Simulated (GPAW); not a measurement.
**Sn K-edge XANES of SnPbS2 (R-3m)**

What does one-electron theory with a core hole give for the Sn K edge of SnPbS2 (R-3m)?

Calculated with GPAW 26.7.0; X-ray absorption from dipole matrix elements to empty bands, plane-wave PAW LDA, without spin-orbit coupling.

**1. Set-up**

The structure is trigonal, space group R-3m (No. 166). Conventional cell: a = 4.193 Å, b = 4.193 Å, c = 20.560 Å, α = 90.00°, β = 90.00°, γ = 120.00°. Nearest to Pb lie 6 S at 3.00 Å. Sn has 6 S at 2.93 Å nearest. Nearest to S lie 3 Sn at 2.93 Å and 3 Pb at 3.00 Å. Farther neighbours and most contacts between anions are not listed.

Structure file:

```cif
data_structure
_symmetry_space_group_name_H-M 'R-3m:H'
_symmetry_Int_Tables_number 166
_cell_length_a 4.1929
_cell_length_b 4.1929
_cell_length_c 20.5600
_cell_angle_alpha 90.000
_cell_angle_beta 90.000
_cell_angle_gamma 120.000
_cell_volume 313.02
loop_
_atom_site_label
_atom_site_type_symbol
_atom_site_symmetry_multiplicity
_atom_site_Wyckoff_symbol
_atom_site_fract_x
_atom_site_fract_y
_atom_site_fract_z
_atom_site_occupancy
Pb1 Pb 3 a 0.00000 0.00000 0.00000 1
Sn1 Sn 3 b 0.66667 0.33333 0.83333 1
S1 S 6 c 0.00000 0.00000 0.75279 1
```

**2. Ground state of the crystal**

A plain self-consistent run shows whether there is a gap, which decides the set-up of the core-hole run.

Contents of scf.py:

```python
import numpy as np
from ase import Atoms
from ase.parallel import parprint, paropen
from gpaw import GPAW, PW, FermiDirac, Mixer, MixerDif, setup_paths
from gpaw.test import gen
setup_paths.insert(0, '.')
gen('Sn', name='nch1s', xcname='LDA', corehole=(1, 0, 0), write_xml=True)
from gpaw.mpi import world
world.barrier()

atoms = Atoms('PbSnS2',
    cell=[[2.0964368, 1.21037835, 6.85332013],
     [-2.0964368, 1.21037835, 6.85332013],
     [0, -2.4207567, 6.85332013]],
    scaled_positions=[[0, 0, 0],
     [0.5, 0.5, 0.5],
     [0.752792, 0.752792, 0.752792],
     [0.247208, 0.247208, 0.247208]],
    pbc=True)
atoms.calc = calc = GPAW(legacy_gpaw=True, mode=PW(430, force_complex_dtype=True), xc='LDA', setups={1: 'nch1s'},
    kpts={'size': (7, 7, 7), 'gamma': True}, occupations=FermiDirac(0.05),
    charge=0, mixer=Mixer(0.1, 5, 50), maxiter=150,
    convergence={'density': 0.0001, 'eigenstates': 1e-6}, txt='scf.txt')
energy = atoms.get_potential_energy() + calc.get_reference_energy()
ef = calc.get_fermi_level()
out = dict(energy=energy, fermi=ef, forces=atoms.get_forces().tolist())
parprint(f'all-electron energy {energy:.4f} eV, Fermi level {ef:.4f} eV')
ev = np.array([[calc.get_eigenvalues(k, s) for k in range(len(calc.get_ibz_k_points()))] for s in range(calc.get_number_of_spins())])
out['homo'], out['lumo'], out['counts'] = ev[ev < ef].max(), ev[ev > ef].min(), sorted(set((ev < ef).sum((0, 2)).tolist()))
out['filled'] = (ev[:, 0] < ef).sum(1).tolist()
import json
with paropen('out.json', 'w') as f:
    json.dump(out, f)
```

On the command line:

```console
OMP_NUM_THREADS=1 mpirun -n 2 gpaw python scf.py
```

Numbers of over 12 decimals in the logs are rounded to 6 here.

What it wrote:

```text
Input parameters:
  convergence: {density: 0.0001,
                eigenstates: 1e-06}
  kpts: {gamma: True,
         size: (7, 7, 7)}
  maxiter: 150
  mixer: {backend: pulay,
          beta: 0.1,
          method: separate,
          nmaxold: 5,
          weight: 50}
  mode: {ecut: 430.0,
         force_complex_dtype: True,
         name: pw}
  occupations: {fixmagmom: False,
                name: fermi-dirac,
                width: 0.05}
  setups: {1: nch1s}

Initialize ...

[... PAW data sets ...]

Reference energy: -756485.688329  # eV

Spin-paired calculation

[... convergence settings ...]
Symmetries present (total): 4
  [... symmetry matrices ...]

343 k-points: 7 x 7 x 7 Monkhorst-Pack grid
100 k-points in the irreducible part of the Brillouin zone
       k-points in crystal coordinates                weights
   0:     0.00000000    0.00000000    0.00000000          1/343
   1:     0.00000000    0.00000000    0.14285714          2/343
   2:     0.00000000    0.00000000    0.28571429          2/343
   3:     0.00000000    0.00000000    0.42857143          2/343
   4:     0.14285714   -0.14285714    0.00000000          2/343
   5:     0.14285714   -0.14285714    0.14285714          4/343
   6:     0.14285714   -0.14285714    0.28571429          4/343
   7:     0.14285714   -0.14285714    0.42857143          4/343
   8:     0.14285714    0.00000000   -0.42857143          4/343
   9:     0.14285714    0.00000000   -0.28571429          4/343
          ...
  99:     0.42857143    0.42857143    0.42857143          2/343

Wave functions: Plane wave expansion
  Cutoff energy: 430.000 eV
  Number of coefficients (min, max): 2087, 2128
  Pulay-stress correction: 0.000000 eV/Ang^3 (de/decut=0.000000)
  Using FFTW library
  Wavefunction extrapolation:
    Improved wavefunction reuse through dual PAW basis

Occupation numbers: Fermi-Dirac:
  width: 0.0500  # eV

Eigensolver
   Davidson(niter=2)

Densities:
  Coarse grid: 35*35*35 grid
  Fine grid: 70*70*70 grid
  Total Charge: 0.000000

Density mixing:
  Method: separate
  Backend: pulay
  Linear mixing parameter: 0.1
  old densities: 5
  Width of damping distribution: 1.1
  Damping of long wavelength oscillations: 50

[... Hamiltonian set-up ...]
Number of atoms: 4
Number of atomic orbitals: 26
Number of bands in calculation: 26
Number of valence electrons: 40
Bands to converge: occupied

... initialized

Initializing position-dependent things.

Density initialized from atomic densities
Creating initial wave functions:
  26 bands from LCAO basis set

       S

       Sn

       S

       Pb

Atomic positions and initial magnetic moments

Positions:
   0 Pb     0.000000    0.000000    0.000000    ( 0.0000,  0.0000,  0.0000)
   1 Sn     0.000000    0.000000   10.279980    ( 0.0000,  0.0000,  0.0000)
   2 S     -0.000000    0.000000   15.477374    ( 0.0000,  0.0000,  0.0000)
   3 S     -0.000000   -0.000000    5.082587    ( 0.0000,  0.0000,  0.0000)

Unit cell:
           periodic     x           y           z      points  spacing
  1. axis:    yes    2.096437    1.210378    6.853320    35     0.1022
  2. axis:    yes   -2.096437    1.210378    6.853320    35     0.1022
  3. axis:    yes    0.000000   -2.420757    6.853320    35     0.1022

  Lengths:   7.268291   7.268291   7.268291
  Angles:   33.528688  33.528688  33.528688

Effective grid spacing dv^(1/3) = 0.1345

iter:   1   -20.973455
iter:   2   -20.648261   -1.21  -1.20
iter:   3   -20.287635   -1.65  -1.31
iter:   4   -20.272056   -2.32  -1.64
iter:   5   -20.264958   -3.80  -1.90
iter:   6   -20.263914c  -4.23  -2.44
iter:   7   -20.263832c  -5.04  -2.85
iter:   8   -20.263832c  -5.71  -3.10
iter:   9   -20.263828c  -6.00c -3.43
iter:  10   -20.263828c  -6.87c -3.89
iter:  11   -20.263826c  -6.86c -3.98
iter:  12   -20.263827c  -7.66c -4.09c

Converged after 12 iterations.

Dipole moment: (-0.000000, 0.000000, 0.000000) |e|*Ang

Energy contributions relative to reference atoms: (reference = -756485.688329)

Kinetic:        +18.036592
Potential:      -20.742254
External:        +0.000000
XC:             -17.677805
Entropy (-ST):   -0.000442
Local:           +0.119861
SIC:             +0.000000
--------------------------
Free energy:    -20.264047
Extrapolated:   -20.263827

Showing only first 2 kpts
 Kpt  Band  Eigenvalues  Occupancy
  0    18      3.65396    2.00000
  0    19      5.68179    1.44210
  0    20      5.78283    0.51042
  0    21      7.20398    0.00000

  1    18      3.96459    2.00000
  1    19      4.79621    2.00000
  1    20      6.60017    0.00000
  1    21      7.62832    0.00000

Fermi level: 5.72927

Gap: 0.101 eV
Transition (v -> c):
  (s=0, k=0, n=19, [0.00, 0.00, 0.00]) -> (s=0, k=0, n=20, [0.00, 0.00, 0.00])
No difference between direct/indirect transitions

Forces in eV/Ang:
  0 Pb    0.00000    0.00000    0.00000
  1 Sn    0.00000    0.00000    0.00000
  2 S     0.00000   -0.00000   -0.02823
  3 S     0.00000    0.00000    0.02823
Scalar-relativistic atomic LDA calculation for Sn (Tin, Z=50)
Core hole in 1s state (1s occupation: 2.0)
750 radial gridpoints.
|------------------------------------------------|
|------------------------------------------------|
[... the atom generator's iteration count ...]

Energy contributions:
-------------------------
Kinetic:    +6433.602378
XC:          -159.347132
Potential: -12443.201828
-------------------------
Total:      -6168.946582

state      eigenvalue         ekin         rmax
-----------------------------------------------
1s^2.0 : -1063.730537  1353.317949        0.019
2s^2.0 :  -160.675785   281.234255        0.106
2p^6.0 :  -144.457695   266.941499        0.085
3s^2.0 :   -30.987638    80.007389        0.308
3p^6.0 :   -25.667637    74.293258        0.301
3d^10.0:   -17.408854    67.551481        0.251
4s^2.0 :    -4.906972    21.601013        0.745
4p^6.0 :    -3.291998    18.274761        0.788
4d^10.0:    -0.952163    12.016196        0.887
5s^2.0 :    -0.396843     2.800661        2.004
5p^2.0 :    -0.142200     1.472983        2.539
-----------------------------------------------
(units: Bohr and Hartree)

Generating PAW setup
Kinetic energy of the core from tauc = 6485.771847213579
Cutoffs:
rc(s)=2.270
rc(p)=2.400
rc(d)=2.240
rc(vbar)=2.250
rc(comp)=2.260
rc(nct)=2.400

Kinetic energy of the core states: 6304.893134
Charge: 0.0
Core electrons: 36.0
Valence electrons: 14.0
Pseudo-core charge: 0.328396
Shape function alpha=1.958
Pseudo-electron charge 6.835440
state    eigenvalue         norm
--------------------------------
5s(2) :    -0.396843     1.152734
*s    :     0.603157
5p(2) :    -0.142200     1.024228
*p    :     0.857800
4d(10):    -0.952163     0.215312
*d    :     0.047837
--------------------------------

Diagonalizing with gridspacing h=0.050

state   all-electron     PAW
-------------------------------
5s:      -0.396843    -0.397377
5p:      -0.142200    -0.142842
4d:      -0.952163    -0.953074
*f:                    0.066259
-------------------------------
all-electron energy -756505.9522 eV, Fermi level 5.7293 eV
```

It took 91 s on 2 MPI ranks of Arm Neoverse V2, shared host; peak memory 0.29 GiB; 3 min of CPU time.

The mesh shows a gap of only 0.10 eV, so the system is treated as a metal and the core electron is put at the Fermi level (neutral cell).

**3. Supercell without a hole, the energy reference**

The photon energy needs a difference of total energies, so the cell and mesh of the coming hole run are first run without a hole.

scf.py, as its differences from that of step 2:

```diff
@@ -10,13 +10,21 @@
 
-atoms = Atoms('PbSnS2',
-    cell=[[2.0964368, 1.21037835, 6.85332013],
-     [-2.0964368, 1.21037835, 6.85332013],
-     [0, -2.4207567, 6.85332013]],
+atoms = Atoms('Pb3Sn3S6',
+    cell=[[0, 7.2622701, 0],
+     [6.28931039, 3.63113505, 0],
+     [-2.0964368, -1.21037835, -6.85332013]],
     scaled_positions=[[0, 0, 0],
-     [0.5, 0.5, 0.5],
-     [0.752792, 0.752792, 0.752792],
-     [0.247208, 0.247208, 0.247208]],
+     [0.33333333, 0.33333333, 0],
+     [0.66666667, 0.66666667, 0],
+     [0, 0.5, 0.5],
+     [0.33333333, 0.83333333, 0.5],
+     [0.66666667, 0.16666667, 0.5],
+     [0, 0.247208, 0.741624],
+     [0.33333333, 0.58054133, 0.741624],
+     [0.66666667, 0.91387467, 0.741624],
+     [0, 0.752792, 0.258376],
+     [0.33333333, 0.08612533, 0.258376],
+     [0.66666667, 0.41945867, 0.258376]],
     pbc=True)
-atoms.calc = calc = GPAW(legacy_gpaw=True, mode=PW(430, force_complex_dtype=True), xc='LDA', setups={1: 'nch1s'},
-    kpts={'size': (7, 7, 7), 'gamma': True}, occupations=FermiDirac(0.05),
+atoms.calc = calc = GPAW(legacy_gpaw=True, mode=PW(430, force_complex_dtype=True), xc='LDA', setups={3: 'nch1s'},
+    kpts={'size': (3, 3, 3), 'gamma': True}, occupations=FermiDirac(0.1),
     charge=0, mixer=Mixer(0.1, 5, 50), maxiter=150,
```

What it wrote:

```text
Input parameters:
  convergence: {density: 0.0001,
                eigenstates: 1e-06}
  kpts: {gamma: True,
         size: (3, 3, 3)}
  maxiter: 150
  mixer: {backend: pulay,
          beta: 0.1,
          method: separate,
          nmaxold: 5,
          weight: 50}
  mode: {ecut: 430.0,
         force_complex_dtype: True,
         name: pw}
  occupations: {fixmagmom: False,
                name: fermi-dirac,
[...]
*s    :     0.603157
5p(2) :    -0.142200     1.024228
*p    :     0.857800
4d(10):    -0.952163     0.215312
*d    :     0.047837
--------------------------------

Diagonalizing with gridspacing h=0.050

state   all-electron     PAW
-------------------------------
5s:      -0.396843    -0.397377
5p:      -0.142200    -0.142842
4d:      -0.952163    -0.953074
*f:                    0.066259
-------------------------------
all-electron energy -2269517.8656 eV, Fermi level 5.7301 eV
[key lines of the parts left out:]
Converged after 12 iterations.
Dipole moment: (-0.000000, 0.000000, -0.000000) |e|*Ang
Free energy:    -60.807738
Fermi level: 5.73013
```

Elapsed: 65 s, on 2 MPI ranks; peak memory 0.36 GiB.

Reference energy: -2269517.866 eV with the cores included.

(Continued in part 2 of 2.)

[Banner, clock and machine lines of the logs are left out without a mark of their own.]

[Logs are printed without paths, hosts, clocks, repeated set-up lines and the standing remarks that a program may print on its own settings, such as how far it seeks lower states.]

[Hosts, paths, dates, database ids (printed as entryN), source tags and the programs' standing remarks are cut or masked in the printed files.]

[Lists of maxima count a maximum above −3 eV only where it reaches 4 % of the highest in the window and stands out from its surroundings by 2 % of it (1.5 % where it reaches 55 %); shoulders and weaker maxima are passed over, and of the rest the first, up to two pre-edge ones and the few strongest are named.]
